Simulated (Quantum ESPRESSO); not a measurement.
# Band extrema and thermoelectric coefficients of GeS, part 2 of 5

How do electrons and holes move in GeS? Find the band edges, their curvature and the transport coefficients against doping.

Quantum ESPRESSO 7.5; DFT PBE, scalar-relativistic, plane waves, PseudoDojo norm-conserving pseudopotentials.

So far. Step 2 (A first look on a coarse mesh): The cell starts compressed (2.5 GPa), and the mesh shows a gap of 1.12 eV.

## (3) Ground state

The self-consistent density of the unstrained cell, on which its band runs build.

scf.in

```
&control
   calculation = 'scf'
   prefix = 'x'
   outdir = './tmp'
   pseudo_dir = './pseudo'
   tprnfor = .true.
   tstress = .true.
/
&system
   ibrav = 0
   nat = 8
   ntyp = 2
   ecutwfc = 78.0
   occupations = 'fixed'
   nbnd = 42
/
&electrons
   conv_thr = 1.0d-12
   mixing_beta = 0.7
   electron_maxstep = 100
/
ATOMIC_SPECIES
 Ge     72.6300  Ge.upf
 S      32.0600  S.upf
CELL_PARAMETERS angstrom
    10.481000000    0.000000000    0.000000000
     0.000000000    3.646000000    0.000000000
     0.000000000    0.000000000    4.299000000
ATOMIC_POSITIONS crystal
 Ge     0.122100000   0.250000000   0.127700000
 Ge     0.377900000   0.750000000   0.627700000
 Ge     0.622100000   0.250000000   0.372300000
 Ge     0.877900000   0.750000000   0.872300000
 S      0.849500000   0.250000000   0.502300000
 S      0.650500000   0.750000000   0.002300000
 S      0.349500000   0.250000000   0.997700000
 S      0.150500000   0.750000000   0.497700000
K_POINTS automatic
 4 8 6 0 0 0
```

Command:

```sh
$ OMP_NUM_THREADS=1 mpirun -n 4 pw.x -nk 4 -in scf.in > scf.out
```

Output:

```text
[banner, memory and clock lines left out]
Program PWSCF v.7.5

     Message from routine setup:
     using ibrav=0 with symmetry is DISCOURAGED, use correct ibrav instead

     G-vector sticks info

     bravais-lattice index     =            0
     lattice parameter (alat)  =      19.8062  a.u.
     unit-cell volume          =    1108.6218 (a.u.)^3
     number of atoms/cell      =            8
     number of atomic types    =            2
     number of electrons       =        80.00
     number of Kohn-Sham states=           42
     kinetic-energy cutoff     =      78.0000  Ry
     charge density cutoff     =     312.0000  Ry
     scf convergence threshold =      1.0E-12
     mixing beta               =       0.7000
     number of iterations used =            8  plain     mixing
     Exchange-correlation= PBE
                           (   1   4   3   4   0   0   0)

     celldm(1)=  19.806220  celldm(2)=   0.000000  celldm(3)=   0.000000
     celldm(4)=   0.000000  celldm(5)=   0.000000  celldm(6)=   0.000000

     crystal axes: (cart. coord. in units of alat)
               a(1) = (   1.000000   0.000000   0.000000 )
               a(2) = (   0.000000   0.347868   0.000000 )
               a(3) = (   0.000000   0.000000   0.410171 )

     reciprocal axes: (cart. coord. in units 2 pi/alat)
               b(1) = (  1.000000  0.000000  0.000000 )
               b(2) = (  0.000000  2.874657  0.000000 )
               b(3) = (  0.000000  0.000000  2.438009 )

     PseudoPot. # 1 for Ge read from file:
     ./pseudo/Ge.upf
     Pseudo is Norm-conserving + core correction, Zval = 14.0
     Using radial grid of 1560 points,  6 beta functions with:
                l(1) =   0
                l(2) =   0
                l(3) =   1
                l(4) =   1
                l(5) =   2
                l(6) =   2

     PseudoPot. # 2 for S  read from file:
     ./pseudo/S.upf
     Pseudo is Norm-conserving + core correction, Zval =  6.0
     Using radial grid of 1148 points,  6 beta functions with:
                l(1) =   0
                l(2) =   0
                l(3) =   1
                l(4) =   1
                l(5) =   2
                l(6) =   2

     atomic species   valence    mass     pseudopotential
     Ge               14.00    72.63000     Ge( 1.00)
     S                 6.00    32.06000     S ( 1.00)

      8 Sym. Ops., with inversion, found ( 6 have fractional translation)

   Cartesian axes

     site n.     atom                  positions (alat units)
         1        Ge     tau(   1) = (   0.1221000   0.0869669   0.0523788  )
         2        Ge     tau(   2) = (   0.3779000   0.2609007   0.2574642  )
         3        Ge     tau(   3) = (   0.6221000   0.0869669   0.1527066  )
         4        Ge     tau(   4) = (   0.8779000   0.2609007   0.3577920  )
         5        S      tau(   5) = (   0.8495000   0.0869669   0.2060288  )
         6        S      tau(   6) = (   0.6505000   0.2609007   0.0009434  )
         7        S      tau(   7) = (   0.3495000   0.0869669   0.4092274  )
         8        S      tau(   8) = (   0.1505000   0.2609007   0.2041420  )

     number of k points=    60
                       cart. coord. in units 2pi/alat
        k(    1) = (   0.0000000   0.0000000   0.0000000), wk =   0.0104167
        k(    2) = (   0.0000000   0.0000000   0.4063348), wk =   0.0208333
        k(    3) = (   0.0000000   0.0000000   0.8126696), wk =   0.0208333
        k(    4) = (   0.0000000   0.0000000  -1.2190044), wk =   0.0104167
        k(    5) = (   0.0000000   0.3593321   0.0000000), wk =   0.0208333
        k(    6) = (   0.0000000   0.3593321   0.4063348), wk =   0.0416667
        k(    7) = (   0.0000000   0.3593321   0.8126696), wk =   0.0416667
        k(    8) = (   0.0000000   0.3593321  -1.2190044), wk =   0.0208333
        k(    9) = (   0.0000000   0.7186643   0.0000000), wk =   0.0208333
        k(   10) = (   0.0000000   0.7186643   0.4063348), wk =   0.0416667
        k(   11) = (   0.0000000   0.7186643   0.8126696), wk =   0.0416667
        k(   12) = (   0.0000000   0.7186643  -1.2190044), wk =   0.0208333
        k(   13) = (   0.0000000   1.0779964   0.0000000), wk =   0.0208333
        k(   14) = (   0.0000000   1.0779964   0.4063348), wk =   0.0416667
        k(   15) = (   0.0000000   1.0779964   0.8126696), wk =   0.0416667
        k(   16) = (   0.0000000   1.0779964  -1.2190044), wk =   0.0208333
[...]
k(   53) = (  -0.5000000   1.0779964   0.0000000), wk =   0.0208333
        k(   54) = (  -0.5000000   1.0779964   0.4063348), wk =   0.0416667
        k(   55) = (  -0.5000000   1.0779964   0.8126696), wk =   0.0416667
        k(   56) = (  -0.5000000   1.0779964  -1.2190044), wk =   0.0208333
        k(   57) = (  -0.5000000  -1.4373286   0.0000000), wk =   0.0104167
        k(   58) = (  -0.5000000  -1.4373286   0.4063348), wk =   0.0208333
        k(   59) = (  -0.5000000  -1.4373286   0.8126696), wk =   0.0208333
        k(   60) = (  -0.5000000  -1.4373286  -1.2190044), wk =   0.0104167

     Dense  grid:   103161 G-vectors     FFT dimensions: ( 120,  40,  48)

     Initial potential from superposition of free atoms

     starting charge      79.9966, renormalised to      80.0000
     Starting wfcs are   52 randomized atomic wfcs

     per-process dynamical memory:   212.3 Mb

     Self-consistent Calculation

     iteration #  1     ecut=    78.00 Ry     beta= 0.70
     Davidson diagonalization with overlap
     ethr =  1.00E-02,  avg # of iterations =  3.0

     Threshold (ethr) on eigenvalues was too large:
     Diagonalizing with lowered threshold

     Davidson diagonalization with overlap
     ethr =  3.07E-04,  avg # of iterations =  3.9

     total energy              =    -802.66501271 Ry
     estimated scf accuracy    <       0.22775496 Ry

     iteration #  2     ecut=    78.00 Ry     beta= 0.70
     Davidson diagonalization with overlap
     ethr =  2.85E-04,  avg # of iterations =  3.6

     total energy              =    -802.72020571 Ry
     estimated scf accuracy    <       0.14611046 Ry

     iteration #  3     ecut=    78.00 Ry     beta= 0.70
     Davidson diagonalization with overlap
     ethr =  1.83E-04,  avg # of iterations =  2.3

     total energy              =    -802.74894213 Ry
     estimated scf accuracy    <       0.00299259 Ry

     iteration #  4     ecut=    78.00 Ry     beta= 0.70
     Davidson diagonalization with overlap
     ethr =  3.74E-06,  avg # of iterations =  7.8

     total energy              =    -802.75008854 Ry
     estimated scf accuracy    <       0.00154116 Ry

[...]
-0.7781   0.3928   0.4401   1.5467   3.2971   4.8617   5.1451   5.4679
     5.8927   5.9018   5.9926   6.2482   6.5160   7.6419   7.7119   8.0824
     9.6978  10.0128

          k = 0.0000 0.0000-1.2190 ( 12882 PWs)   bands (ev):

   -16.3374 -16.3374 -16.3354 -16.3354 -16.3305 -16.3305 -16.3280 -16.3280
[...]
9.8433   9.8433

          k = 0.0000 0.3593 0.0000 ( 12917 PWs)   bands (ev):

[...]
9.3631  10.8194

          k = 0.0000 0.3593 0.4063 ( 12917 PWs)   bands (ev):

[...]
9.5160  10.5347

          k = 0.0000 0.3593 0.8127 ( 12908 PWs)   bands (ev):

[...]
10.0157  10.3472

          k = 0.0000 0.3593-1.2190 ( 12906 PWs)   bands (ev):

[...]
10.0980  10.0980

          k = 0.0000 0.7187 0.0000 ( 12883 PWs)   bands (ev):

[...]
9.6505   9.6911

          k = 0.0000 0.7187 0.4063 ( 12901 PWs)   bands (ev):

[...]
9.7062  10.3674

          k = 0.0000 0.7187 0.8127 ( 12910 PWs)   bands (ev):

[...]
9.5756  10.6369

          k = 0.0000 0.7187-1.2190 ( 12890 PWs)   bands (ev):

[...]
10.1836  10.1836

          k = 0.0000 1.0780 0.0000 ( 12898 PWs)   bands (ev):

[...]
9.3648   9.8144

          k = 0.0000 1.0780 0.4063 ( 12889 PWs)   bands (ev):

[...]
9.4681   9.9400

          k = 0.0000 1.0780 0.8127 ( 12874 PWs)   bands (ev):

[...]
9.6633  11.2666

          k = 0.0000 1.0780-1.2190 ( 12852 PWs)   bands (ev):

[...]
10.6530  10.6530

          k = 0.0000-1.4373 0.0000 ( 12924 PWs)   bands (ev):

[...]
k = 0.0000-1.4373 0.4063 ( 12900 PWs)   bands (ev):

[...]
k = 0.0000-1.4373 0.8127 ( 12862 PWs)   bands (ev):

[...]
k = 0.0000-1.4373-1.2190 ( 12836 PWs)   bands (ev):

[...]
k = 0.2500 0.0000 0.0000 ( 12900 PWs)   bands (ev):

[...]
k = 0.2500 0.0000 0.4063 ( 12918 PWs)   bands (ev):

[...]
k = 0.2500 0.0000 0.8127 ( 12917 PWs)   bands (ev):

[...]
k = 0.2500 0.0000-1.2190 ( 12888 PWs)   bands (ev):

[...]
k = 0.2500 0.3593 0.0000 ( 12904 PWs)   bands (ev):

[...]
k = 0.2500 0.3593 0.4063 ( 12888 PWs)   bands (ev):

[...]
k = 0.2500 0.3593 0.8127 ( 12904 PWs)   bands (ev):

[...]
k = 0.2500 0.3593-1.2190 ( 12912 PWs)   bands (ev):

[...]
k = 0.2500 0.7187 0.0000 ( 12903 PWs)   bands (ev):

[...]
k = 0.2500 0.7187 0.4063 ( 12893 PWs)   bands (ev):

[...]
k = 0.2500 0.7187 0.8127 ( 12888 PWs)   bands (ev):

[...]
k = 0.2500 0.7187-1.2190 ( 12892 PWs)   bands (ev):

[...]
k = 0.2500 1.0780 0.0000 ( 12914 PWs)   bands (ev):

[...]
k = 0.2500 1.0780 0.4063 ( 12912 PWs)   bands (ev):

[...]
k = 0.2500 1.0780 0.8127 ( 12870 PWs)   bands (ev):

[...]
k = 0.2500 1.0780-1.2190 ( 12876 PWs)   bands (ev):

[...]
k = 0.2500-1.4373 0.0000 ( 12936 PWs)   bands (ev):

[...]
k = 0.2500-1.4373 0.4063 ( 12910 PWs)   bands (ev):

[...]
k = 0.2500-1.4373 0.8127 ( 12876 PWs)   bands (ev):

[...]
k = 0.2500-1.4373-1.2190 ( 12844 PWs)   bands (ev):

[...]
k =-0.5000 0.0000 0.0000 ( 12900 PWs)   bands (ev):

[...]
k =-0.5000 0.0000 0.4063 ( 12902 PWs)   bands (ev):

[...]
k =-0.5000 0.0000 0.8127 ( 12904 PWs)   bands (ev):

[...]
k =-0.5000 0.0000-1.2190 ( 12900 PWs)   bands (ev):

[...]
k =-0.5000 0.3593 0.0000 ( 12892 PWs)   bands (ev):

[...]
k =-0.5000 0.3593 0.4063 ( 12892 PWs)   bands (ev):

[...]
k =-0.5000 0.3593 0.8127 ( 12922 PWs)   bands (ev):

[...]
k =-0.5000 0.3593-1.2190 ( 12892 PWs)   bands (ev):

[...]
k =-0.5000 0.7187 0.0000 ( 12908 PWs)   bands (ev):

[...]
k =-0.5000 0.7187 0.4063 ( 12910 PWs)   bands (ev):

[...]
k =-0.5000 0.7187 0.8127 ( 12888 PWs)   bands (ev):

[...]
k =-0.5000 0.7187-1.2190 ( 12888 PWs)   bands (ev):

[...]
k =-0.5000 1.0780 0.0000 ( 12918 PWs)   bands (ev):

[...]
9.6415   9.6415

          k =-0.5000 1.0780 0.4063 ( 12914 PWs)   bands (ev):

[...]
10.1412  10.1412

          k =-0.5000 1.0780 0.8127 ( 12888 PWs)   bands (ev):

[...]
10.8105  10.8105

          k =-0.5000 1.0780-1.2190 ( 12864 PWs)   bands (ev):

[...]
10.9263  10.9263

          k =-0.5000-1.4373 0.0000 ( 12960 PWs)   bands (ev):

[...]
9.9395   9.9395

          k =-0.5000-1.4373 0.4063 ( 12916 PWs)   bands (ev):

[...]
10.2426  10.2426

          k =-0.5000-1.4373 0.8127 ( 12880 PWs)   bands (ev):

[...]
-16.2555 -16.2555 -16.2555 -16.2555  -4.5429  -4.5429  -4.5429  -4.5429
     0.0172   0.0172   0.0172   0.0172   3.4710   3.4710   3.4710   3.4710
     4.4807   4.4807   4.4807   4.4807   6.6189   6.6189   6.6189   6.6189
    11.0672  11.0672

          k =-0.5000-1.4373-1.2190 ( 12880 PWs)   bands (ev):

   -16.3384 -16.3384 -16.3384 -16.3384 -16.3232 -16.3232 -16.3232 -16.3232
   -16.2897 -16.2897 -16.2897 -16.2897 -16.2785 -16.2785 -16.2785 -16.2785
   -16.2555 -16.2555 -16.2555 -16.2555  -4.4784  -4.4784  -4.4784  -4.4784
     0.0900   0.0900   0.0900   0.0900   3.3512   3.3512   3.3512   3.3512
     3.9494   3.9494   3.9494   3.9494   6.6746   6.6746   6.6746   6.6746
    10.9474  10.9474

     highest occupied, lowest unoccupied level (ev):     8.1094    9.2306

!    total energy              =    -802.75035306 Ry
     estimated scf accuracy    <          6.6E-13 Ry

     The total energy is the sum of the following terms:
     one-electron contribution =    -357.79208653 Ry
     hartree contribution      =     228.64223510 Ry
     xc contribution           =    -199.52862016 Ry
     ewald contribution        =    -474.07188147 Ry

     convergence has been achieved in  13 iterations

     Forces acting on atoms (cartesian axes, Ry/au):

     atom    1 type  1   force =    -0.00449391    0.00000000   -0.00478060
     atom    2 type  1   force =     0.00449391   -0.00000000   -0.00478060
     atom    3 type  1   force =    -0.00449391    0.00000000    0.00478060
     atom    4 type  1   force =     0.00449391   -0.00000000    0.00478060
     atom    5 type  2   force =     0.00273517    0.00000000   -0.00488797
     atom    6 type  2   force =    -0.00273517    0.00000000   -0.00488797
     atom    7 type  2   force =     0.00273517    0.00000000    0.00488797
     atom    8 type  2   force =    -0.00273517    0.00000000    0.00488797

     Total force =     0.017254     Total SCF correction =     0.000002

     Computing stress (Cartesian axis) and pressure

          total   stress  (Ry/bohr**3)                   (kbar)     P=       24.75
   0.00015271   0.00000000   0.00000000           22.46        0.00        0.00
   0.00000000   0.00018280   0.00000000            0.00       26.89        0.00
   0.00000000   0.00000000   0.00016913            0.00        0.00       24.88

     XML data file, charge density, pseudopotentials, collected wavefunctions
```

It took 3.8 min on 4 MPI ranks of Intel Xeon at 2.70GHz, shared host; peak memory 0.31 GiB; 15 min of CPU time.

This step gave:

| Property | Result |
| --- | --- |
| free energy | -10921.9750 eV |
| energy per atom | -1365.2469 eV |
| pressure | 2.474 GPa |
| gap on the ground-state mesh | 1.121 eV |

Force by atom:

| atom | x (eV/Å) | y (eV/Å) | z (eV/Å) | size |
| --- | --- | --- | --- | --- |
| Ge1 | -0.116 | 0.000 | -0.123 | 0.169 |
| Ge2 | 0.116 | 0.000 | -0.123 | 0.169 |
| Ge3 | -0.116 | 0.000 | 0.123 | 0.169 |
| Ge4 | 0.116 | 0.000 | 0.123 | 0.169 |
| S5 | 0.070 | 0.000 | -0.126 | 0.144 |
| S6 | -0.070 | 0.000 | -0.126 | 0.144 |
| S7 | 0.070 | 0.000 | 0.126 | 0.144 |
| S8 | -0.070 | 0.000 | 0.126 | 0.144 |

At this level the gap is 1.12 eV on the k-mesh of the self-consistent run, which can miss the band edges.

(Continued in part 3 of 5.)

[Launcher and loader lines and one remark on files are left out of these logs.]

[Logs are printed without paths, hosts, clocks, repeated set-up lines and the standing remarks that a program may print on its own settings, such as how far it seeks lower states.]

[Hosts, paths, dates, database ids (printed as entryN), source tags and the programs' standing remarks are cut or masked in the printed files.]
